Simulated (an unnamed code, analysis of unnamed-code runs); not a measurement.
## Does F_O go to the (001) surface of Ba2ZrO4?

Question: does neutral F_O prefer the (001) surface of Ba2ZrO4 or the inside, and by how much? The same defect is put at one site in each of several layers from the top towards the middle of one slab. Model: a cell of 56 host atoms with 1 O taken out and 1 F put in.

Calculated with the unnamed code; plane-wave PAW DFT, PBE; a slab with vacuum, neutral defects.

### 1. Set-up

The cell holds 56 atoms: 16 Ba, 8 Zr, 31 O and 1 F. Cell: a = 8.407 Å, b = 8.407 Å, c = 24.000 Å, α = 90.0°, β = 90.0°, γ = 90.0°. It derives from Ba2ZrO4 (space group I4/mmm), repeated 2×2×1. Vacuum lies along c. Nearest the centre at fractional (0.473, 0.486, 0.729): F8 at 0.00 Å, Zr5 at 2.08 Å, Ba1 at 2.66 Å, Ba15 at 2.79 Å, O10 at 2.90 Å, O9 at 2.96 Å, O23 at 2.97 Å, O38 at 3.03 Å.

Structure file:

```xyz
56
Lattice="8.4071 0.0000 0.0000 0.0000 8.4071 0.0000 0.0000 0.0000 24.0000" Properties=species:S:1:pos:R:3
Ba    2.2435    2.0762   17.4154
Ba    4.3427    4.1791    6.5866
Ba    4.1697    4.1904   10.6270
Ba    2.0665    2.0899   13.3741
Zr    4.2189    4.1872   15.4239
Zr    2.1166    2.0849    8.5777
O     1.8728    1.9896    6.5113
F     3.9804    4.0867   17.4903
O     3.9901    2.0992   15.2985
O     2.0983    4.4113   15.3032
O     4.3146    4.3126   13.2758
O     2.2164    2.2053   10.7256
O     2.3092    4.1971    8.4543
O     4.2026    1.8870    8.4505
Ba    2.1194    6.1596   17.4146
Ba    4.2221    8.2587    6.5860
Ba    4.2088    8.4353   10.6271
Ba    2.1082    6.3324   13.3742
Zr    4.2138    8.3854   15.4237
Zr    2.1112    6.2832    8.5775
O     2.2111    6.5224    6.5111
O     4.3087    8.6299   17.4901
O     4.4120    6.2996   15.5514
O     2.1016    8.1923   15.5467
O     4.0941    8.2851   13.2758
O     1.9862    6.1873   10.7256
O     1.8876    8.4039    8.6986
O     4.1993    6.5116    8.7025
Ba    6.3230    1.9562   17.4147
Ba    8.4259    4.0551    6.5860
Ba    8.4122    4.2318   10.6270
Ba    6.3118    2.1288   13.3740
Zr    8.4172    4.1819   15.4236
Zr    6.3148    2.0797    8.5773
O     6.4148    2.3189    6.5111
O     8.5122    4.4260   17.4901
O     8.6156    2.0960   15.5513
O     6.3051    3.9888   15.5466
O     8.2975    4.0815   13.2758
O     6.1900    1.9839   10.7255
O     6.0911    4.2003    8.6985
O     8.4029    2.3081    8.7024
Ba    6.4472    6.2798   17.4155
Ba    8.5462    8.3827    6.5866
Ba    8.3731    8.3939   10.6270
Ba    6.2701    6.2935   13.3742
Zr    8.4224    8.3908   15.4240
Zr    6.3201    6.2884    8.5776
O     6.0761    6.1932    6.5113
O     8.1839    8.2903   17.4903
O     8.1937    6.3026   15.2988
O     6.3018    8.6148   15.3031
O     8.5181    8.5158   13.2759
O     6.4200    6.4087   10.7256
O     6.5128    8.4006    8.4543
O     8.4060    6.0905    8.4504
```

The cell's shortest repeat is 8.4 Å.

### 2. The clean slab

The slab is cut stoichiometric, symmetric and without a dipole, at the in-plane lattice of the database's bulk structure, and all its atoms relax. Miller indices refer to pymatgen's conventional standard cell, whose axes can be ordered otherwise than in the space-group symbol.

slab/input.yaml reads:

```yaml
crystal:
  lattice:
    - [4.203543, 0.0, 0.0]
    - [0.0, 4.203543, 0.0]
    - [0.0, 0.0, 24.0]
  atoms:
    - { symbol: Ba, position: [0.5, 0.5, 0.7243454] }
    - { symbol: Ba, position: [1.0, 1.0, 0.2756546] }
    - { symbol: Ba, position: [1.0, 1.0, 0.4419154] }
    - { symbol: Ba, position: [0.5, 0.5, 0.5580846] }
    - { symbol: Zr, position: [1.0, 1.0, 0.641215] }
    - { symbol: Zr, position: [0.5, 0.5, 0.358785] }
    - { symbol: O, position: [0.5, 0.5, 0.2704517] }
    - { symbol: O, position: [1.0, 1.0, 0.7295483] }
    - { symbol: O, position: [1.0, 0.5, 0.641215] }
    - { symbol: O, position: [0.5, 1.0, 0.641215] }
    - { symbol: O, position: [1.0, 1.0, 0.5528817] }
    - { symbol: O, position: [0.5, 0.5, 0.4471183] }
    - { symbol: O, position: [0.5, 1.0, 0.358785] }
    - { symbol: O, position: [1.0, 0.5, 0.358785] }
basis:
  ecutwfc: 420
  xc_grid: 2
hamiltonian:
  xc: pbe
kpoints:
  mp_grid: { grid: [4, 4, 1] }
scf:
  occupations: { method: fermi_dirac, width: 0.01 }
  max_iter: 100
relax:
  f_tol: 0.01
  max_steps: 100
  random_displacement: { amplitude: 0.03, seed: 4894 }
output:
  forces: true
  eigenvalues: true
```

On the command line:

```bash
dft run input.yaml --threads 8 --pin off --max-ram 15073MiB --backend cpu --events-out ev --progress --plain --runs-dir out
```

Numbers of over 12 decimals in the logs are rounded to 6 here.

The program printed:

```text
[... repeated set-up lines and file paths are left out, and long positions are rounded to six places ...]
The last accepted step is kept in <dir> (removed where the run ends without a failure and the disk answers)
Engine: dft, aarch64-unknown-linux-gnu
Pseudopotentials: kind: paw
Pseudopotential: Ba, paw, valence charge 10, recommended cutoff 420 eV (normal), Ba.paw
Pseudopotential: Zr, paw, valence charge 12, recommended cutoff 420 eV (normal), Zr.paw
Pseudopotential: O, paw, valence charge 6, recommended cutoff 420 eV (normal), O.paw
Functional definition: PBE
  parameter kappa = 0.804
  parameter beta = 0.066725
  exchange = pbe_x(kappa = kappa, mu = beta*pi^2/3)
  correlation = pbe_c(beta = beta)
Crystal: 14 atoms, lattice volume = 424.075 Å³
Basis set: ecut = 420 eV, 8189 PW (Γ), exchange–correlation on 60×60×324 points (8 copies of the dense FFT grid, shifted against one another)
Bands: 70, of which v1, the nominal top of the filled ones, is band 56 counted from 1 (55 counted from 0)
Symmetry: 1 space group operations
k-points: 10 of 16 (time reversal used)
Non-local potential: Ba, projectors of the file, l = 0: 3, l = 1: 2, l = 2: 2, l = 3: 2
Non-local potential: Zr, projectors of the file, l = 0: 3, l = 1: 2, l = 2: 2, l = 3: 2
Non-local potential: O, projectors of the file, l = 0: 2, l = 1: 2, l = 2: 1
PAW form: soft (Blöchl's): semilocal exchange-correlation on the pseudo side does not see the compensation charge
PAW one-centre angular grid: Ba, 194 points (default); XC on 64 Gauss nodes
PAW one-centre angular grid: Zr, 590 points (default); XC on 64 Gauss nodes
PAW one-centre angular grid: O, 110 points (default); XC on 64 Gauss nodes
Initial density: superposition of atomic densities (neutral atoms: chi_scale 0, normalization atom), corrected by the library's trained network
Initial wavefunctions: pseudopotential atomic-orbital guess
Functional: x = pbe(κ = 0.804, μ = 0.219515), c = pbe(β = 0.066725)
SCF iter   1: F=—  HF=-36727.614556 eV  |F-HF|=—  |Δ(HF+E_count)|=         —  Δρ=1.27e-3  dr2=2.22e-2  ethr=1.77e-3  ⟨swp⟩=9.3  Hψ=3546  notcnv=0  defer=7
preconditioner: auto → Resta (q_TF=auto, 2.185 Å⁻¹)  ε∞=3.2  [insulator: Δε(μ)=2.706 eV  Ē_g=11.536 eV  σ=0.010 eV  W_gap=1.00  n_scr=88 (ndim 8)  ℏωp=16.9 eV  f_vac=0.418  D(μ)=0.00/eV (n_scr^D=0)  ε∞_Penn≈3.2  vacuum switching on, ρ_ref=9.7e-3 e/Å³]
SCF iter   2: F=—  HF=-36727.615886 eV  |F-HF|=—  |Δ(HF+E_count)|=   1.33e-3  Δρ=1.26e-3  dr2=6.02e-3  ethr=1.98e-5  ⟨swp⟩=3.7  Hψ=1513  notcnv=0  defer=82
SCF iter   3: F=—  HF=-36727.615671 eV  |F-HF|=—  |Δ(HF+E_count)|=   2.16e-4  Δρ=3.65e-4  dr2=1.13e-3  ethr=5.37e-6  ⟨swp⟩=2.9  Hψ=1091  notcnv=0  defer=82
[...]
relax step  12: F+E_penalty+E_count = -36727.68786439 eV  Δ(F+E_penalty+E_count) = -2.227e-5 eV  max|allowed force component| = 1.070e-3 eV/Å  Δτ_max = 0.0018 Å  (5 SCF iters, accepted)
SCF converged after 5 iterations
Free energy (F): -36727.687864 eV
Harris-Foulkes:  -36727.687864 eV  (|F-HF|=7.63e-9)
Internal energy: -36727.687864 eV  (E = F + TS)
E sigma→0 (E₀):  -36727.687864 eV
Fermi energy:    4.843466 eV
--- Per-component energies (eV) ---
  E_band       = -892.435304
  E_kinetic    = 2749.109619
  E_local      = -59907.049345  (includes V_loc(G=0)·N_el)
  E_nonlocal   = 761.488806
  E_hartree    = 28889.699813
  E_xc         = -1597.582692
  E_vxc        = -1692.539843  (∫ρ·V_xc dr)
  E_paw        = -28070.781457  (= ΣΔE_a)
  E_vpaw       = -582.865570  (= ΣTr[D̂ρ^β])
  E_aug_tail   = 0.019503  (compensation charges beyond the density's cutoff)
  E_ewald      = 20447.407888
  E_smearing   = -0.000000  (= −TS)
  E_closure    = 0.000000  (closes the sum)
  Σ components = -36727.687864   (vs F -36727.687864, Δ=0.00e0)
--- Forces (eV/Å), atoms counted from 1 ---
  atom   1  Ba    -0.00056889    -0.00019876    -0.00007210
  atom   2  Ba     0.00005757     0.00014078     0.00017382
  atom   3  Ba    -0.00005848     0.00004941    -0.00009895
  atom   4  Ba    -0.00013775    -0.00002534     0.00015394
  atom   5  Zr    -0.00106975    -0.00026924    -0.00002094
  atom   6  Zr     0.00005587     0.00043255    -0.00000213
  atom   7  O     -0.00004958    -0.00013535    -0.00024351
  atom   8  O      0.00052657     0.00024119    -0.00003801
  atom   9  O      0.00037930     0.00023372     0.00001559
  atom  10  O      0.00067658     0.00004051    -0.00000930
  atom  11  O      0.00024600     0.00006238    -0.00005842
  atom  12  O      0.00003488    -0.00014172     0.00007282
  atom  13  O     -0.00006339    -0.00025671     0.00001805
  atom  14  O     -0.00002662    -0.00018068     0.00010421
  max |Σ_I F_I| component: 7.25e-6 eV/Å
--- Band table (eV; the first three rows and the last of 10) ---
  k-point 0: bands = ["-43.5743", "-43.5743", "-22.5517", "-22.5508", [... 62 left out ...] "7.8968", "8.0673", "8.1643", "8.2927"]
  k-point 1: bands = ["-43.5728", "-43.5727", "-22.5400", "-22.5391", [... 62 left out ...] "8.7241", "8.7814", "8.9343", "9.1833"]
  [... further k-points left out ...]
--- Relaxed structure (12 steps of the walk, 9 accepted, 0 SCFs on fresh bases) ---
  F+E_penalty+E_count = -36727.68786439 eV   max|allowed force component| = 1.070e-3 eV/Å
  atoms:
    - { symbol: Ba, position: [0.501579, 0.474303, 0.724040] }
    - { symbol: Ba, position: [1.000372, 0.973916, 0.276008] }
    - { symbol: Ba, position: [1.000461, 0.994056, 0.442654] }
    - { symbol: Ba, position: [0.500648, 0.494114, 0.557399] }
    - { symbol: Zr, position: [1.000628, 0.993762, 0.642153] }
    - { symbol: Zr, position: [0.500472, 0.493728, 0.357907] }
    - { symbol: O, position: [0.500593, 0.519859, 0.271344] }
    - { symbol: O, position: [0.999364, 1.019411, 0.728715] }
    - { symbol: O, position: [1.000177, 0.499244, 0.641901] }
    - { symbol: O, position: [0.500304, 0.999821, 0.642165] }
    - { symbol: O, position: [1.000018, 1.004798, 0.552127] }
    - { symbol: O, position: [0.500518, 0.504996, 0.447928] }
    - { symbol: O, position: [0.500549, 0.999338, 0.358163] }
    - { symbol: O, position: [1.000508, 0.499960, 0.357889] }
```

Run time: 40 s. Hardware: 8 threads of Arm Neoverse V2, shared host; peak memory 1.4 GiB.

Step by step:

```tsv
step	energy less that of the first step (eV)	largest force component (eV/Å)
1	0.0000	0.7269
2	0.2833	1.8472
3	-0.0691	0.0469
4	-0.0700	0.0209
5	-0.0704	0.0644
6	-0.0707	0.0302
7	-0.0713	0.0062
8	-0.0713	0.0061
9	-0.0712	0.0204
10	-0.0713	0.0127
11	-0.0713	0.0112
12	-0.0713	0.0011
```

Relaxation steps 2, 9, 11 were tried and not accepted.

The atoms that moved most (Å, from the sites as typed, ahead of the random displacement, the mean shift of all atoms taken out):

```tsv
atom	dx	dy	dz	length
Ba2	0.000	-0.101	0.008	0.101
Ba1	0.005	-0.099	-0.008	0.100
O7	0.001	0.092	0.021	0.094
O8	-0.005	0.090	-0.021	0.093
O12	0.000	0.030	0.019	0.035
O11	-0.002	0.029	-0.019	0.034
Zr6	0.000	-0.018	-0.022	0.028
Zr5	0.001	-0.018	0.022	0.028
```

The relaxed structure:

```xyz
14
Lattice="4.2035 0.0000 0.0000 0.0000 4.2035 0.0000 0.0000 0.0000 24.0000" Properties=species:S:1:pos:R:3
Ba    2.1084    1.9938   17.3770
Ba    4.2051    4.0939    6.6242
Ba    4.2055    4.1786   10.6237
Ba    2.1045    2.0770   13.3776
Zr    4.2062    4.1773   15.4117
Zr    2.1038    2.0754    8.5898
O     2.1043    2.1853    6.5123
O     4.2009    4.2851   17.4892
O     4.2043    2.0986   15.4056
O     2.1030    4.2028   15.4120
O     4.2036    4.2237   13.2511
O     2.1039    2.1228   10.7503
O     2.1041    4.2008    8.5959
O     4.2057    2.1016    8.5893
```

With the common shift taken out, atoms move by up to 0.10 Å from the bulk-cut sites, and by up to 0.02 Å along the normal.

On a dense mesh the slab's energy differs by under 1 meV an atom, so the sampling is kept; the layers are compared at one sampling, where most of this error should cancel, which was not tested.

### 3. Does the supercell reconstruct?

The clean supercell is relaxed from displaced atoms, since a reconstruction that only the larger cell allows would otherwise be counted to the defect.

pristine.relax/input.yaml reads:

```yaml
crystal:
  lattice:
    - [8.407086, 0.0, 0.0]
    - [0.0, 8.407086, 0.0]
    - [0.0, 0.0, 24.0]
  atoms:
    - { symbol: Ba, position: [0.25078965, 0.23715128, 0.72404015] }
    - { symbol: Ba, position: [0.50018622, 0.48695799, 0.27600794] }
    - { symbol: Ba, position: [0.50023069, 0.49702786, 0.44265444] }
    - { symbol: Ba, position: [0.2503238, 0.2470568, 0.55739895] }
[... 46 atom lines left out ...]
    - { symbol: O, position: [1.00008834, 0.74962225, 0.64190072] }
    - { symbol: O, position: [0.75015182, 0.99991068, 0.64216541] }
    - { symbol: O, position: [1.0000092, 1.00239883, 0.55212743] }
    - { symbol: O, position: [0.75025902, 0.7524981, 0.44792759] }
    - { symbol: O, position: [0.75027446, 0.99966882, 0.35816325] }
    - { symbol: O, position: [1.00025394, 0.74997993, 0.35788871] }
basis:
  ecutwfc: 420
  xc_grid: 2
hamiltonian:
  xc: pbe
kpoints:
  mp_grid: { grid: [2, 2, 1] }
scf:
  occupations: { method: fermi_dirac, width: 0.01 }
  max_iter: 80
output:
  forces: true
relax:
  f_tol: 0.015
  max_steps: 80
  random_displacement: { amplitude: 0.05, seed: 4903 }
```

The program printed:

```text
[...]
Crystal: 56 atoms, lattice volume = 1696.298 Å³
Basis set: ecut = 420 eV, 33125 PW (Γ), exchange–correlation on 120×120×324 points (8 copies of the dense FFT grid, shifted against one another)
Bands: 280, of which v1, the nominal top of the filled ones, is band 224 counted from 1 (223 counted from 0)
Symmetry: 1 space group operations
k-points: 4
[...]
SCF iter   1: F=—  HF=-146910.235773 eV  |F-HF|=—  |Δ(HF+E_count)|=         —  Δρ=1.25e-3  dr2=7.65e-2  ethr=1.77e-3  ⟨swp⟩=8.0  Hψ=5553  notcnv=0  defer=93
[...]
SCF iter   7: F=-146910.243220 eV  HF=-146910.243219 eV  |F-HF|=1.22e-6  |Δ(HF+E_count)|=   2.40e-6  Δρ=9.43e-6  dr2=1.70e-6  ethr=1.26e-9  ⟨swp⟩=4.8  Hψ=3771  notcnv=0
SCF 1 converged in 7 iterations: F = -146910.243220 eV  dr2 = 1.70e-6
[...]
- { symbol: Ba, position: [0.252075, 0.733967, 0.725565] }
    - { symbol: Ba, position: [0.502182, 0.983641, 0.274373] }
    - { symbol: Ba, position: [0.500605, 1.004651, 0.442750] }
    - { symbol: Ba, position: [0.250743, 0.754512, 0.557214] }
    - { symbol: Zr, position: [0.501191, 0.998719, 0.642608] }
    - { symbol: Zr, position: [0.251098, 0.748667, 0.357351] }
[...]
- { symbol: Zr, position: [1.001185, 0.498726, 0.642604] }
    - { symbol: Zr, position: [0.751106, 0.248665, 0.357345] }
[...]
- { symbol: Ba, position: [0.766853, 0.748257, 0.725601] }
    - { symbol: Ba, position: [1.016522, 0.998389, 0.274399] }
    - { symbol: Ba, position: [0.995939, 0.999725, 0.442750] }
    - { symbol: Ba, position: [0.745782, 0.749889, 0.557214] }
    - { symbol: Zr, position: [1.001802, 0.999362, 0.642621] }
    - { symbol: Zr, position: [0.751733, 0.749281, 0.357357] }
[...]
- { symbol: O, position: [1.013184, 1.014230, 0.553117] }
    - { symbol: O, position: [0.763616, 0.763587, 0.446857] }
    - { symbol: O, position: [0.774658, 1.000522, 0.352220] }
    - { symbol: O, position: [0.999851, 0.725745, 0.352057] }
[key lines of the parts left out:]
SCF converged after 9 iterations
Free energy (F): -146910.926118 eV
Fermi energy:    4.813871 eV
```

It took 3.2 min on 8 threads; peak memory 8.5 GiB.

Atoms end at most 0.30 Å from the small cell's positions: the larger cell lets the slab distort, and the defects are built on the new structure.

(Continued in part 2 of 2.)

[Logs are printed without paths, hosts, clocks, repeated set-up lines and the standing remarks that a program may print on its own settings, such as how far it seeks lower states.]

[Hosts, paths, dates, database ids (printed as entryN), source tags and the programs' standing remarks are cut or masked in the printed files.]

[Maps of the electrostatic potential energy from the unnamed code leave out the sawtooth potential of an applied field or a dipole correction, so their vacuum need not be flat.]
